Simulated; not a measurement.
**LiMnO2: which magnetic order is lowest**

Aim: find out whether LiMnO2 carries moments, and which collinear order costs least.

Calculated with an electronic-structure code; PBEsol with U = 4 eV on Mn d; plane-wave spin-polarised DFT, collinear, PAW, self-consistent single point; PAW set soft_1.

**1. The starting structure**

The structure is trigonal, space group R-3m (No. 166). Conventional cell: a = 3.022 Å, b = 3.022 Å, c = 14.650 Å, α = 90.00°, β = 90.00°, γ = 120.00°. Nearest to Li lie 6 O at 2.20 Å. Nearest to Mn lie 6 O at 2.07 Å. O has 3 Mn at 2.07 Å and 3 Li at 2.20 Å nearest. Farther neighbours and most contacts between anions are not listed.

**2. Order 1, typed as ferro +**

A self-consistent run from these starting moments shows which magnetic state they lead to.

All moments start parallel, the simplest order.

File input.yaml:

```yaml
crystal:
  lattice:
    - [1.5111172702, 0.8724439627, 4.8833847127]
    - [-1.5111172702, 0.8724439627, 4.8833847127]
    - [0.0, -1.7448879254, 4.8833847127]
  atoms:
    - { symbol: Li, position: [0.5, 0.5, 0.5] }
    - { symbol: Mn, position: [0.0, 0.0, 0.0], spin: 4.5 }
    - { symbol: O, position: [0.25758, 0.25758, 0.25758] }
    - { symbol: O, position: [0.74242, 0.74242, 0.74242] }
magnetization:
  spin_polarized: true
kpoints:
  mp_grid: { grid: [10, 10, 10] }
hamiltonian:
  xc: pbesol
  hubbard:
    sites: [{ species: Mn, l: d, u_eff: 4.0 }]
    projectors: ortho-atomic
  pseudopotentials: { kind: paw, paw: { folder: soft_1 }, xc_functional: pbe }
scf:
  occupations: { method: fermi_dirac, width: 0.05 }
checkpoint:
  write: ground.run
  compress: false
  write_wavefunctions: false
  write_every: 100000
```

The run is started by

```
$ dft run input.yaml --threads 4 --pin off --max-ram 8192MiB --backend cpu --events-out ev --progress --plain --runs-dir out
```

Numbers of over 12 decimals in the logs are rounded to 6 here.

What it wrote:

```text
basis.fft_grid_basis auto: the FFT boxes are laid along the combinations [[1, 0, -1], [0, 1, -1], [0, 0, 1]] of the cell's own vectors, 3.022, 3.022 and 5.186 Å long. The dense box has 24×24×36 points. Along the cell's own vectors, as sized, it would have 36×36×36, 2.25 times as many. Of the 12 symmetry operations that the crystal satisfies within crystal.symmetry.tolerance (time reversal apart; of a slab, those that [...]
Engine: dft, x86_64-unknown-linux-gnu
Pseudopotentials: kind: paw
Pseudopotential: Li, paw, valence charge 3, recommended cutoff 420 eV (normal), soft_1/Li.paw
Pseudopotential: Mn, paw, valence charge 15, recommended cutoff 420 eV (normal), soft_1/Mn.paw
Pseudopotential: O, paw, valence charge 6, recommended cutoff 420 eV (normal), soft_1/O.paw
Functional definition: PBEsol
  exchange = pbesol_x
  correlation = pbesol_c
Crystal: 4 atoms, lattice volume = 38.629 Å³
Basis set: ecut = 420 eV, 731 PW (Γ), FFT grids on a1−a3, a2−a3, a3
Bands: 22, of which v1, the nominal top of the filled ones, is band 15 counted from 1 (14 counted from 0)
Symmetry: 12 space group operations
Space group: R-3m (ITA 166), of the structure as read, at distance tolerance 3.4e-5 Å
Magnetic group: BNS 166.97 (UNI 1327), of the structure as read, at distance tolerance 3.4e-5 Å
k-points: 116 of 1000
Non-local potential: Li, projectors of the file, l = 0: 3, l = 1: 2, l = 2: 1
Non-local potential: Mn, projectors of the file, l = 0: 3, l = 1: 2, l = 2: 3, l = 3: 1
Non-local potential: O, projectors of the file, l = 0: 2, l = 1: 2, l = 2: 1
PAW form: soft (Blöchl's): semilocal exchange-correlation on the pseudo side does not see the compensation charge
PAW frozen core: Mn, regenerated for the run's functional, and the local potential with it (the file was generated under x = pbe(κ = 0.804, μ = 0.219515), c = pbe(β = 0.066725))
PAW frozen core: O, regenerated for the run's functional, and the local potential with it (the file was generated under x = pbe(κ = 0.804, μ = 0.219515), c = pbe(β = 0.066725))
PAW one-centre angular grid: Li, 110 points (default); XC on 64 Gauss nodes
PAW one-centre angular grid: Mn, 590 points (default); XC on 64 Gauss nodes
PAW one-centre angular grid: O, 110 points (default); XC on 64 Gauss nodes
Initial density: superposition of atomic densities (chi_scale 0.1, normalization cell, long waves kept (reshape's long-wave potential 0.13 eV rms))
Starting moments: Σ|m| = 4.5 μB on 1 of 4 sites
Initial wavefunctions: pseudopotential atomic-orbital guess
Functional: x = pbesol(κ = 0.804, μ = 0.123457), c = pbesol(β = 0.046)
SCF iter   1: F=—  HF=-5195.816705 eV  |F-HF|=—  |Δ(HF+E_count)|=         —  Δρ=1.22e-1 (↑1.04e-1 ↓1.22e-1)  dr2=1.83e1  dr2_m=9.62e-2  M=4.000 μB ∫|m|=4.048 μB  β_m=0.30  ethr=3.10e-3  ⟨swp⟩=5.5  Hψ=19903  notcnv=0
preconditioner: auto → Kerker (q_TF=auto, 2.616 Å⁻¹)  [metal: Δε(μ)=0.017 eV  Ē_g=13.180 eV  σ=0.050 eV  W_gap=0.08  n_scr=16 (ndim 8)  ℏωp=26.7 eV  f_vac=0.000  D(μ)=1.51/eV (n_scr^D=16)]
spin=Collinear: Kerker preconditioning applied to the charge; magnetization (m = ρ↑ − ρ↓) channel mixes plain (no charge-response kernel on spin).
SCF iter   2: F=—  HF=-5193.388790 eV  |F-HF|=—  |Δ(HF+E_count)|=    2.43e0  Δρ=2.86e-2 (↑2.86e-2 ↓2.74e-2)  dr2=9.33e-1  dr2_m=9.59e-2  M=4.000 μB ∫|m|=4.418 μB  β_m=1.00  ethr=3.10e-3  ⟨swp⟩=3.0  Hψ=12588  notcnv=0  defer=215
SCF iter   3: F=—  HF=-5193.518815 eV  |F-HF|=—  |Δ(HF+E_count)|=   1.30e-1  Δρ=1.55e-2 (↑1.55e-2 ↓1.21e-2)  dr2=3.18e-1  dr2_m=5.38e-3  M=4.000 μB ∫|m|=4.470 μB  β_m=1.00  ethr=3.10e-3  ⟨swp⟩=1.7  Hψ=6697  notcnv=0  defer=215
SCF iter   4: F=—  HF=-5193.576150 eV  |F-HF|=—  |Δ(HF+E_count)|=   5.73e-2  Δρ=9.93e-3 (↑9.93e-3 ↓5.00e-3)  dr2=5.42e-2  dr2_m=3.01e-3  M=4.000 μB ∫|m|=4.465 μB  β_m=0.30  ethr=1.06e-3  ⟨swp⟩=2.5  Hψ=8678  notcnv=0  defer=215
Mixer restart at iter 4: flushing history
spin-set hold released at iteration 4 (site moments contracting): the magnetisation degrees of freedom join the quasi-Newton model from the next iteration; the mixer history was flushed
SCF iter   5: F=—  HF=-5193.603933 eV  |F-HF|=—  |Δ(HF+E_count)|=   2.78e-2  Δρ=7.87e-3 (↑7.87e-3 ↓3.74e-3)  dr2=3.38e-2  dr2_m=2.06e-3  M=4.000 μB ∫|m|=4.460 μB  β_m=0.65  ethr=1.81e-4  ⟨swp⟩=1.5  Hψ=6264  notcnv=0  defer=215
SCF iter   6: F=—  HF=-5193.626400 eV  |F-HF|=—  |Δ(HF+E_count)|=   2.25e-2  Δρ=1.19e-3 (↑1.03e-3 ↓1.19e-3)  dr2=1.43e-3  dr2_m=2.10e-5  M=4.000 μB ∫|m|=4.445 μB  β_m=0.75  ethr=1.13e-4  ⟨swp⟩=2.2  Hψ=8704  notcnv=0  defer=215
SCF iter   7: F=—  HF=-5193.627072 eV  |F-HF|=—  |Δ(HF+E_count)|=   6.72e-4  Δρ=7.14e-4 (↑7.14e-4 ↓3.90e-4)  dr2=6.16e-4  dr2_m=4.06e-5  M=4.000 μB ∫|m|=4.441 μB  β_m=0.78  ethr=4.76e-6  ⟨swp⟩=2.0  Hψ=8878  notcnv=0  defer=215
SCF iter   8: F=—  HF=-5193.627100 eV  |F-HF|=—  |Δ(HF+E_count)|=   2.85e-5  Δρ=4.35e-4 (↑3.92e-4 ↓4.35e-4)  dr2=4.88e-4  dr2_m=1.29e-6  M=4.000 μB ∫|m|=4.441 μB  β_m=0.85  ethr=2.05e-6  ⟨swp⟩=2.3  Hψ=7545  notcnv=0  defer=215
SCF iter   9: F=—  HF=-5193.627050 eV  |F-HF|=—  |Δ(HF+E_count)|=   5.02e-5  Δρ=2.11e-4 (↑2.11e-4 ↓1.88e-4)  dr2=1.20e-4  dr2_m=4.98e-7  M=4.000 μB ∫|m|=4.440 μB  β_m=0.76  ethr=1.63e-6  ⟨swp⟩=1.4  Hψ=5213  notcnv=0  defer=215
SCF iter  10: F=—  HF=-5193.627025 eV  |F-HF|=—  |Δ(HF+E_count)|=   2.55e-5  Δρ=7.60e-5 (↑7.60e-5 ↓7.22e-5)  dr2=2.54e-5  dr2_m=3.00e-8  M=4.000 μB ∫|m|=4.439 μB  β_m=0.88  ethr=4.01e-7  ⟨swp⟩=2.4  Hψ=6672  notcnv=0  defer=215
SCF iter  11: F=—  HF=-5193.627019 eV  |F-HF|=—  |Δ(HF+E_count)|=   5.69e-6  Δρ=4.69e-5 (↑4.69e-5 ↓2.06e-5)  dr2=2.78e-6  dr2_m=1.88e-7  M=4.000 μB ∫|m|=4.439 μB  β_m=0.94  ethr=8.46e-8  ⟨swp⟩=2.1  Hψ=6856  notcnv=0  defer=215
SCF iter  12: F=—  HF=-5193.627018 eV  |F-HF|=—  |Δ(HF+E_count)|=   6.35e-7  Δρ=1.82e-5 (↑1.82e-5 ↓5.97e-6)  dr2=2.10e-7  dr2_m=2.16e-8  M=4.000 μB ∫|m|=4.439 μB  β_m=0.97  ethr=9.25e-9  ⟨swp⟩=2.2  Hψ=6548  notcnv=0  defer=215
SCF iter  13: F=-5193.627018 eV  HF=-5193.627018 eV  |F-HF|=1.76e-9  |Δ(HF+E_count)|=   4.73e-9  Δρ=2.09e-6 (↑2.09e-6 ↓1.42e-6)  dr2=3.73e-9  dr2_m=2.36e-10  M=4.000 μB ∫|m|=4.439 μB  ethr=3.33e-10  ⟨swp⟩=2.0  Hψ=9517  notcnv=0
SCF 1 converged in 13 iterations: F = -5193.627018 eV  dr2 = 3.73e-9
  greatest PAW one-centre occupation: 1.001 electrons in one spin orbital (limit 2), on the Mn atom at site 1 (counted from 0), in its partial waves of l = 1
Symmetry: 4 space group operations
k-points: 282 of 1000
Initial density: read from a saved state, or passed on in memory by an earlier SCF of this step, an earlier step, the calling program or the single point that the run made first
Starting moments: Σ|m| = 4.5 μB on 1 of 4 sites; this step starts from the density that it was given
Initial wavefunctions: those read from a saved state, or passed on in memory by an earlier step or the calling program
iter 1 solved again at ethr=1.29e-11 eV; its pass at ethr=3.33e-6 eV (dr2=3.86e-9 eV) is discarded
SCF iter   1: F=—  HF=-5193.627018 eV  |F-HF|=—  |Δ(HF+E_count)|=         —  Δρ=2.12e-6 (↑2.12e-6 ↓1.51e-6)  dr2=3.89e-9  dr2_m=2.53e-10  M=4.000 μB ∫|m|=4.439 μB  ethr=1.29e-11  ⟨swp⟩=1.0  Hψ=64730  notcnv=0
preconditioner: auto → Kerker (q_TF=auto, 2.616 Å⁻¹)  [metal: Δε(μ)=0.017 eV  Ē_g=13.706 eV  σ=0.050 eV  W_gap=0.09  n_scr=16 (ndim 8)  ℏωp=26.7 eV  f_vac=0.000  D(μ)=1.72/eV (n_scr^D=16)]
spin=Collinear: Kerker preconditioning applied to the charge; magnetization (m = ρ↑ − ρ↓) channel mixes plain (no charge-response kernel on spin).
SCF iter   2: F=—  HF=-5193.627019 eV  |F-HF|=—  |Δ(HF+E_count)|=   3.33e-7  Δρ=5.83e-5 (↑5.83e-5 ↓3.15e-5)  dr2=1.92e-6  dr2_m=1.98e-7  M=4.000 μB ∫|m|=4.439 μB  ethr=3.33e-6  ⟨swp⟩=1.0  Hψ=44334  notcnv=0
SCF iter   3: F=—  HF=-5193.627018 eV  |F-HF|=—  |Δ(HF+E_count)|=   3.24e-7  Δρ=8.41e-6 (↑8.41e-6 ↓2.88e-6)  dr2=4.50e-8  dr2_m=3.18e-9  M=4.000 μB ∫|m|=4.439 μB  ethr=3.33e-10  ⟨swp⟩=1.0  Hψ=27072  notcnv=0
SCF iter   4: F=-5193.627018 eV  HF=-5193.627018 eV  |F-HF|=2.11e-10  |Δ(HF+E_count)|=   8.67e-9  Δρ=6.11e-7 (↑6.11e-7 ↓2.02e-7)  dr2=2.38e-10  dr2_m=1.91e-11  M=4.000 μB ∫|m|=4.439 μB  ethr=1.99e-10  ⟨swp⟩=1.0  Hψ=27072  notcnv=0
an SCF along what the orbitals of the run's state read of its open shells (or to have them read: on a GPU, or by another smearing), with 8 of the crystal's symmetry operations given up (282 k-points in place of 116), reached no lower state that the run goes on to. This is no proof of a minimum
SCF converged after 13 iterations
Magnetization: 4.0000 μB (17.0000 up, 13.0000 down)
Absolute magnetization: 4.4402 μB (∫|ρ↑−ρ↓|, with the PAW one-centre terms)
Spin contamination: 0.2141 ħ² per cell (⟨S²⟩ above its minimum at these occupations)
Per-site moments (μB) at R_I (Å): [(0.00563806, 0.905489), (3.677380, 0.853016), (-0.101690, 0.853016), (-0.101690, 0.853016)]
Free energy (F): -5193.627018 eV
Harris-Foulkes:  -5193.627018 eV  (|F-HF|=1.76e-9)
Internal energy: -5193.611963 eV  (E = F + TS)
E sigma→0 (E₀):  -5193.619490 eV
Entropy (-TS):   -0.015056 eV (-3.764 meV/atom)
Fermi energy:    8.859355 eV
--- Per-component energies (eV) ---
  E_band       = -404.441852
  E_kinetic    = 663.569562
  E_local      = -3489.159440  (includes V_loc(G=0)·N_el)
  E_nonlocal   = 546.083772
  E_hartree    = 1330.129686
  E_xc         = -257.237128
  E_vxc        = -330.230856  (∫ρ·V_xc dr)
  E_hubbard    = 1.501343  (on-site DFT+U / exact-exchange correction)
  E_vhub       = -7.257088  (the Hubbard potential's part of the band-sum identity)
  E_paw        = -1632.615634  (= ΣΔE_a)
  E_vpaw       = -447.711975  (= ΣTr[D̂ρ^β])
  E_aug_tail   = 0.001825  (compensation charges beyond the density's cutoff)
  E_ewald      = -2356.126174
  E_core_change = 0.240226  (= ΣΔE_core)
  E_smearing   = -0.015056  (= −TS)
  E_closure    = 0.000000  (closes the sum)
  Σ components = -5193.627018   (vs F -5193.627018, Δ=0.00e0)
Occupation matrices written to <dir>
```

Elapsed: 22 s, on 4 threads of Intel Xeon Platinum 8375C at 2.90GHz (Ice Lake), shared host; peak memory 1.5 GiB; 79 s of CPU time.

The column dr2 measures how far the density is from self-consistency, as an energy; F and HF (Harris–Foulkes) agree once it is small.

Site moment by atom:

| atom | site moment (μB) |
| --- | --- |
| Li1 | 0.01 |
| Mn2 | 3.68 |
| O3 | -0.10 |
| O4 | -0.10 |

The run ends ferromagnetic, with moments up to 3.68 μB.

**3. Run 2 (antiferro q=(0,1/2,1/2) +−)**

Wavevectors q are in fractions of the reciprocal vectors of the first cell as typed.

Opposed moments come next; the k mesh has the same density, so that energies compare.

The shells start from the occupation matrices of the lowest run so far, in the hope that the orders share one orbital state.

The cell is doubled to 8 atoms to hold this order.

File input.yaml:

```yaml
crystal:
  lattice:
    - [1.5111172702, 0.8724439627, 4.8833847127]
    - [-3.0222345404, 1.7448879254, 9.7667694254]
    - [-1.5111172702, -0.8724439627, 9.7667694254]
  atoms:
    - { symbol: Li, position: [0.5, 0.0, 0.5] }
    - { symbol: Li, position: [0.5, 0.5, 0.5] }
    - { symbol: Mn, position: [0.0, 0.0, 0.0], spin: 4.5 }
    - { symbol: Mn, position: [0.0, 0.5, 0.0], spin: -4.5 }
    - { symbol: O, position: [0.25758, 0.0, 0.25758] }
    - { symbol: O, position: [0.25758, 0.5, 0.25758] }
    - { symbol: O, position: [0.74242, 0.0, 0.74242] }
    - { symbol: O, position: [0.74242, 0.5, 0.74242] }
magnetization:
  spin_polarized: true
kpoints:
  mp_grid: { grid: [10, 5, 10] }
hamiltonian:
  xc: pbesol
  hubbard:
    occupation_matrices:
      a1_more:
        matrix:
          - [0.9974, 0.0, 0.0, 0.0, 0.0]
          - [0.0, 0.8796, 0.0, 0.0, 0.086]
          - [0.0, 0.0, 0.8796, 0.086, 0.0]
          - [0.0, 0.0, 0.086, 0.9325, 0.0]
          - [0.0, 0.086, 0.0, 0.0, 0.9325]
      a1_less:
        matrix:
          - [0.0531, 0.0, 0.0, 0.0, 0.0]
          - [0.0, 0.1252, 0.0, 0.0, -0.0574]
          - [0.0, 0.0, 0.1252, -0.0574, 0.0]
          - [0.0, 0.0, -0.0574, 0.1023, 0.0]
          - [0.0, -0.0574, 0.0, 0.0, 0.1023]
    sites:
      - { site: 2, l: d, u_eff: 4.0, starting_ns: [{ spin: up, occupation_matrix: a1_more }, { spin: down, occupation_matrix: a1_less }] }
      - { site: 3, l: d, u_eff: 4.0, starting_ns: [{ spin: up, occupation_matrix: a1_less }, { spin: down, occupation_matrix: a1_more }] }
    projectors: ortho-atomic
  pseudopotentials: { kind: paw, paw: { folder: soft_1 }, xc_functional: pbe }
scf:
  occupations: { method: fermi_dirac, width: 0.05 }
  lower_state_search: "off"
checkpoint:
  write: ground.run
  compress: false
  write_wavefunctions: false
  write_every: 100000
```

What it wrote:

```text
[...]
Crystal: 8 atoms, lattice volume = 77.257 Å³
Basis set: ecut = 420 eV, 1495 PW (Γ), FFT grids on a1, a2−a3, −2a1+a3
Bands: 43, of which v1, the nominal top of the filled ones, is band 30 counted from 1 (29 counted from 0)
Symmetry: 4 space group operations
[...]
k-points: 156 of 500
[...]
Starting moments: Σ|m| = 9 μB on 2 of 8 sites
Starting magnetic order: antiferromagnet; a translation exchanges its spin sublattices: spin-degenerate at every k-point
[...]
SCF iter   1: F=—  HF=-10392.178420 eV  |F-HF|=—  |Δ(HF+E_count)|=         —  Δρ=1.27e-1 (↑1.27e-1 ↓1.27e-1)  dr2=4.57e1  dr2_m=5.98e-1  M=0.000 μB ∫|m|=7.719 μB  β_m=0.30  ethr=3.10e-3  ⟨swp⟩=5.6  Hψ=23865  notcnv=0  defer=40
[...]
SCF iter  16: F=-10387.220916 eV  HF=-10387.220916 eV  |F-HF|=3.00e-9  |Δ(HF+E_count)|=   1.39e-6  Δρ=4.94e-6 (↑4.94e-6 ↓4.94e-6)  dr2=1.52e-8  dr2_m=9.70e-9  M=0.000 μB ∫|m|=8.611 μB  ethr=1.67e-10  ⟨swp⟩=1.0  Hψ=17982  notcnv=0
SCF 1 converged in 16 iterations: F = -10387.220916 eV  dr2 = 1.52e-8
[...]
SCF converged after 16 iterations
Magnetization: 0.0000 μB (30.0000 up, 30.0000 down)
Absolute magnetization: 8.6311 μB (∫|ρ↑−ρ↓|, with the PAW one-centre terms)
[...]
Per-site moments (μB) at R_I (Å): [(0.00182964, 0.905489), (-0.00182964, 0.905489), (3.590041, 0.853016), (-3.590041, 0.853016), (-0.068021, 0.853016), (0.068021, 0.853016), (-0.068021, 0.853016), (0.068021, 0.853016)]
Free energy (F): -10387.220916 eV
[...]
Internal energy: -10387.197760 eV  (E = F + TS)
E sigma→0 (E₀):  -10387.209338 eV
Entropy (-TS):   -0.023156 eV (-2.894 meV/atom)
Fermi energy:    8.848616 eV
[...]
--- Specified on-site occupations, and those of the state reported ---
  electrons in the specified blocks: 10.2594 specified, 10.2462 found
  site 3 (l=d) ↓: largest change of an orbital's occupation 0.1891; electrons 4.6216 specified, 4.5651 found; spectral distance 0.2308
  site 2 (l=d) ↑: largest change of an orbital's occupation 0.1891; electrons 4.6216 specified, 4.5651 found; spectral distance 0.2308
[...]
Occupation matrices written to <dir>
```

Run time: 9 s. Hardware: 4 threads; peak memory 1 GiB; 34 s of CPU time.

Site moment by atom:

| atom | site moment (μB) |
| --- | --- |
| Li1 | 0.00 |
| Li2 | 0.00 |
| Mn3 | 3.59 |
| Mn4 | -3.59 |
| O5 | -0.07 |
| O6 | 0.07 |
| O7 | -0.07 |
| O8 | 0.07 |

The program warns that the typed orbital occupations were not kept in this run.

The run ends antiferromagnetic, with moments up to 3.59 μB, 4.14 meV an atom above the first run in free energy.

**4. Run 3 (antiferro q=(0,0,1/2) +−)**

A self-consistent run from these starting moments shows which magnetic state they lead to.

The shells start from the occupation matrices of the lowest run so far, in the hope that the orders share one orbital state.

The cell is doubled to 8 atoms to hold this order.

This run holds the same structure in another cell (b 10.372 → 5.186 Å, c 9.921 → 10.372 Å, α 16.9 → 33.9°, β 29.8 → 33.9°).

input.yaml, the sections that differ from step 3:

```yaml
crystal:
  lattice:
    - [1.5111172702, 0.8724439627, 4.8833847127]
    - [-1.5111172702, 0.8724439627, 4.8833847127]
    - [0.0, -3.4897758508, 9.7667694254]
  atoms:
    - { symbol: Li, position: [0.5, 0.5, 0.25] }
    - { symbol: Li, position: [0.5, 0.5, 0.75] }
    - { symbol: Mn, position: [0.0, 0.0, 0.0], spin: 4.5 }
    - { symbol: Mn, position: [0.0, 0.0, 0.5], spin: -4.5 }
    - { symbol: O, position: [0.25758, 0.25758, 0.12879] }
    - { symbol: O, position: [0.25758, 0.25758, 0.62879] }
    - { symbol: O, position: [0.74242, 0.74242, 0.37121] }
    - { symbol: O, position: [0.74242, 0.74242, 0.87121] }
kpoints:
  mp_grid: { grid: [10, 10, 5] }
# magnetization, hamiltonian, scf, checkpoint: as in step 3
```

What it wrote:

```text
[...]
Crystal: 8 atoms, lattice volume = 77.257 Å³
Basis set: ecut = 420 eV, 1489 PW (Γ), FFT grids on a1−a2, a2, −a1−a2+a3
Bands: 43, of which v1, the nominal top of the filled ones, is band 30 counted from 1 (29 counted from 0)
Symmetry: 4 space group operations
[...]
k-points: 141 of 500
[...]
Starting moments: Σ|m| = 9 μB on 2 of 8 sites
[...]
Free energy (F): -10387.214025 eV
[...]
Internal energy: -10387.194534 eV  (E = F + TS)
E sigma→0 (E₀):  -10387.204279 eV
Entropy (-TS):   -0.019492 eV (-2.436 meV/atom)
Fermi energy:    8.842026 eV
[...]
--- Specified on-site occupations, and those of the state reported ---
  electrons in the specified blocks: 10.2594 specified, 10.2442 found
[...]
Occupation matrices written to <dir>
[key lines of the parts left out:]
SCF converged after 15 iterations
Magnetization: 0.0000 μB (30.0000 up, 30.0000 down)
```

Elapsed: 7.5 s, on 4 threads; peak memory 0.97 GiB; 28 s of CPU time.

(Part 1 of 2 ends here.)

[Logs and program files are shortened in this print: banners, set-up blocks, solver, clock and traceback lines can be left out without a mark of their own.]

[Logs are printed without paths, hosts, clocks, repeated set-up lines and the standing remarks that a program may print on its own settings, such as how far it seeks lower states.]

[Hosts, paths, dates, database ids (printed as entryN), source tags and the programs' standing remarks are cut or masked in the printed files.]

[Where a cell is said to come from a database of computed structures, the database is the Materials Project.]
